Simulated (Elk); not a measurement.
## Energy-loss spectra of TlBr at finite momentum

What would EELS show for TlBr at finite q?

Program: Elk 11.2.3 (patched build). Level of theory: DFT, PBE, all-electron APW+lo, Dirac cores, scalar-relativistic bands, RPA, finite momentum transfer. Results are calculated unless marked as measured.

## (1) Set-up

Symmetry: Pm-3m, No. 221, cubic system. Conventional cell: a = 3.980 Å, b = 3.980 Å, c = 3.980 Å, α = 90.00°, β = 90.00°, γ = 90.00°. Nearest to Tl lie 8 Br at 3.45 Å. Nearest to Br lie 8 Tl at 3.45 Å. Farther neighbours and most contacts between anions are not listed.

## (2) Ground state

The self-consistent density comes first; it also tells whether there is a gap, which decides the occupations and the need for a Drude term.

This step: DFT, PBE, all-electron APW+lo, Dirac cores, scalar-relativistic bands, ground state (Elk 11.2.3 (patched build)).

elk.in reads:

```
tasks
  0
  120

xctype
  20

nempty
  14

lorbcnd
  .true.

rgkmax
  7.0

swidth
  0.0018375

maxscl
  100

epsengy
  1e-05

sppath
  './'

avec
  7.521109976011 0.000000000000 0.000000000000
  0.000000000000 7.521109976011 0.000000000000
  0.000000000000 0.000000000000 7.521109976011

atoms
  2
  'Tl.in'
  1
  0.000000000000 0.000000000000 0.000000000000   0.000 0.000 0.000
  'Br.in'
  1
  0.500000000000 0.500000000000 0.500000000000   0.000 0.000 0.000

ngridk
  9 9 9
```

Command:

```bash
OMP_NUM_THREADS=4 elk
```

Numbers of over 12 decimals in the logs are rounded to 6 here.

Log:

```text
┌─────────────────────────┐
│ Elk code version 11.2.3 │
└─────────────────────────┘

All units are atomic (Hartree, Bohr, etc.)

┌─────────────────────────────────────────────────┐
│ Ground-state run starting from atomic densities │
└─────────────────────────────────────────────────┘

Lattice vectors :
   7.521109976       0.000000000       0.000000000
   0.000000000       7.521109976       0.000000000
   0.000000000       0.000000000       7.521109976

Reciprocal lattice vectors :
  0.8354066524       0.000000000       0.000000000
[...]
Charges :
 core                        :    80.00000000
 valence                     :    36.00000000
 interstitial                :    3.154249737
 muffin-tins (core leakage)
  species : 1 (Tl)
   atom 1                    :    79.38648941     (  0.3634569512E-04)
  species : 2 (Br)
   atom 1                    :    33.45926085     (  0.2283960275E-04)
 total in muffin-tins        :    112.8457503
 total calculated charge     :    116.0000259
 total charge                :    116.0000000
 error                       :   0.2586833202E-04

┌──────────────────────────────┐
│ Self-consistent loop stopped │
└──────────────────────────────┘

Wrote STATE.OUT
[key lines of the parts left out:]
total energy                :     -22895.272690432
```

It took 11 s on 4 threads of Arm Neoverse V2, shared host; peak memory 0.12 GiB; 33 s of CPU time.

Read-outs, printed or worked out from the files:

* total energy: -22895 Ha
* Fermi energy: 3.054 eV
* DOS at the Fermi level: 2.05e-9 states/eV/cell
* gap on the k-mesh: 2.134 eV
* direct gap on the mesh: 2.134 eV

There is a gap, 2.13 eV on this mesh (points off the mesh can give less).

## (3) Loss at finite momentum

The inverse dielectric function at finite momentum is what electrons and inelastic X-rays measure.

This step: DFT, PBE, all-electron APW+lo, Dirac cores, scalar-relativistic bands, RPA, finite momentum transfer (Elk 11.2.3 (patched build)).

Changes to elk.in since step 2:

```diff
@@ -1,4 +1,12 @@
 tasks
-  0
-  120
+  320
+
+fxctype
+  1
+
+gmaxrf
+  2.2
+
+vecql
+  0.222222222222 0.000000000000 0.000000000000
 
@@ -17,9 +25,7 @@
 swidth
-  0.0018375
+  0.0036749
 
-maxscl
-  100
-
-epsengy
-  1e-05
+wplot
+  400 100 0
+  0.0 1.10248
```

Command:

```bash
OMP_NUM_THREADS=4 elk
```

Log:

```text
┌─────────────────────────────────┐
│ Elk code version 11.2.3 started │
└─────────────────────────────────┘

Info(readinput): the functional depends on the density's gradient
 muffin-tin radial points multiplied by    2.00000
 (not where nrmtscf is given)

┌────────────────────┐
│ Current task : 320 │
└────────────────────┘

Info(tddftlr):
 Dielectric tensor written to EPSILON_TDDFT.OUT
 Inverse written to EPSINV_TDDFT.OUT
 q-vector (lattice coordinates) :
  0.2222222222       0.000000000       0.000000000
 q-vector length :   0.1856459227

┌──────────────────┐
│ Elk code stopped │
└──────────────────┘
```

It took 6.6 min on 4 threads; peak memory 0.19 GiB; 26 min of CPU time.

Numbers from this step:

```
centre of weight of the strongest loss peak in the window : 17.37 eV
```

The loss function −Im 1/ε(q,E), q = 0.35 Å⁻¹ has structure finer than the step of the table below, so its rows give means over 1 eV, whole bins alone (the curve runs from 0.075 to 28.9 eV). Peaks (eV: height): 8.8: 0.831, 12.4: 0.761, 17.3: 1.92.

|q| = 0.35 Å⁻¹. The momentum lies along (1.00, 0.00, 0.00); shown as far as the bands summed reach, 29 eV. The loss function −Im 1/ε(q,E), q = 0.35 Å⁻¹ by energy loss; means over each step:

| energy loss (eV) | loss function −Im 1/ε(q,E), q = 0.35 Å⁻¹ |
| --- | --- |
| 1 | 0.00127 |
| 2 | 0.00373 |
| 3 | 0.0220 |
| 4 | 0.0509 |
| 5 | 0.116 |
| 6 | 0.201 |
| 7 | 0.242 |
| 8 | 0.561 |
| 9 | 0.628 |
| 10 | 0.459 |
| 11 | 0.556 |
| 12 | 0.658 |
| 13 | 0.616 |
| 14 | 0.640 |
| 15 | 0.781 |
| 16 | 0.743 |
| 17 | 1.36 |
| 18 | 1.16 |
| 19 | 0.825 |
| 20 | 0.730 |
| 21 | 0.668 |
| 22 | 0.686 |
| 23 | 0.677 |
| 24 | 0.666 |
| 25 | 0.672 |
| 26 | 0.600 |
| 27 | 0.566 |
| 28 | 0.455 |

## (4) Summary of results

```json
{
  "centre of weight of the strongest loss peak in the window (loss at finite momentum, q = 0.35 per Å)": "17.4 eV"
}
```

In words: At q = 0.35 Å⁻¹ the loss function has distinct maxima near 8.9 eV, 14.9 eV, 15.6 eV and 17.4 eV. Heights and fine structure depend on the k-mesh and the broadening typed. Spin-orbit coupling is left out although heavy atoms are present. The window ends at 29 eV, and stronger loss can lie above it. Excitons are missing, and the PBE gap shifts the onset of loss.

[Machine, clock and banner lines and Python warnings are left out of the logs.]

[Logs are printed without paths, hosts, clocks, repeated set-up lines and the standing remarks that a program may print on its own settings, such as how far it seeks lower states.]

[Hosts, paths, dates, database ids (printed as entryN), source tags and the programs' standing remarks are cut or masked in the printed files.]
